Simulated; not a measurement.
The crystal is LiBH4 (Ama2).

```cif
data_structure
_symmetry_space_group_name_H-M 'P 1'
_symmetry_Int_Tables_number 1
_cell_length_a 6.3952
_cell_length_b 3.9636
_cell_length_c 3.9636
_cell_angle_alpha 90.539
_cell_angle_beta 90.000
_cell_angle_gamma 90.000
_cell_volume 100.47
loop_
_atom_site_label
_atom_site_type_symbol
_atom_site_fract_x
_atom_site_fract_y
_atom_site_fract_z
_atom_site_occupancy
Li1 Li 0.50000 0.00548 0.00548 1
Li2 Li 0.00000 0.00548 0.00548 1
B3 B 0.75000 0.51475 0.98126 1
B4 B 0.25000 0.98126 0.51475 1
H5 H 0.59484 0.52733 0.16323 1
H6 H 0.40516 0.16323 0.52733 1
H7 H 0.90516 0.52733 0.16323 1
H8 H 0.09484 0.16323 0.52733 1
H9 H 0.75000 0.73891 0.77324 1
H10 H 0.25000 0.77324 0.73891 1
H11 H 0.75000 0.25641 0.81095 1
H12 H 0.25000 0.81095 0.25641 1
```

The cell and positions are those that the Materials Project relaxed with its own functionals (PBE, PBE+U or r2SCAN), kept fixed. At the settings of the band run the largest force is still 0.09 eV/Å. PAW set soft_2, made with PBE.

Gaps computed with an electronic-structure code without a self-energy: PBE 5.41 eV, HSE06 6.60 eV and PBE0 7.33 eV. The mean ε∞ by PBE perturbation theory is 2.58.

Q: Estimate the G0W0@PBE gap with 2×4×4 mesh, 419 empty bands, screening to 150 eV, default PAW files.

About 8.09 eV: on its mesh the run moves the gap from 5.42 eV by +2.68 eV. Among the scalar-relativistic levels given, PBE0 is nearest (−0.76 eV). One-shot corrections scale roughly with one over ε∞, here 0.39. Bands and cutoff are finite, so the gap is not at the basis limit. The miss can reach some tenths of an eV and take either sign; the mesh is an error of its own. The 2×4×4 mesh is coarse for this cell (its supercell is 13 Å along the shortest edge). The RPA ε∞ on it, from the PBE start, is 2.41; such meshes misread the long-range screening, most where the gap is narrow.

Measured cost of this study's runs, whether or not they are used above (LiBH4, 12 atoms, cutoff 420 eV), all on 1 × NVIDIA H100 80GB HBM3 (shared by up to 3 runs) with 3 threads of AMD EPYC 7R13 (Zen 3), shared host:

| run | level | k-mesh | empty bands | screening cutoff | frequencies | wall time |
| --- | --- | --- | --- | --- | --- | --- |
| SCF and bands | PBE | 4×6×6 | – | – | – | 3.2 s |
| G0W0 | PBE | 2×4×4 | 419 | 150 eV | contour deformation | 12 s |
| SCF and bands | HSE06 | 2×4×4 | – | – | – | 12 s |
| dielectric response | PBE | 4×6×6 | – | – | – | 10 s |
| SCF and bands | PBE0 | 2×4×4 | – | – | – | 21 s |

[Paths, hosts, dates, memory and timing lines, banners, echoed tables and standing remarks are left out of the program output.]

[Logs are printed without paths, hosts, clocks, repeated set-up lines and the standing remarks that a program may print on its own settings, such as how far it seeks lower states.]

[Runs of the session that timed out or met a known fault of the program may be left out.]

[Cells called generated may have been cut or substituted from an entry of the Crystallography Open Database or the Materials Project.]

[Hosts, paths, dates, database ids (printed as entryN), source tags and the programs' standing remarks are cut or masked in the printed files.]
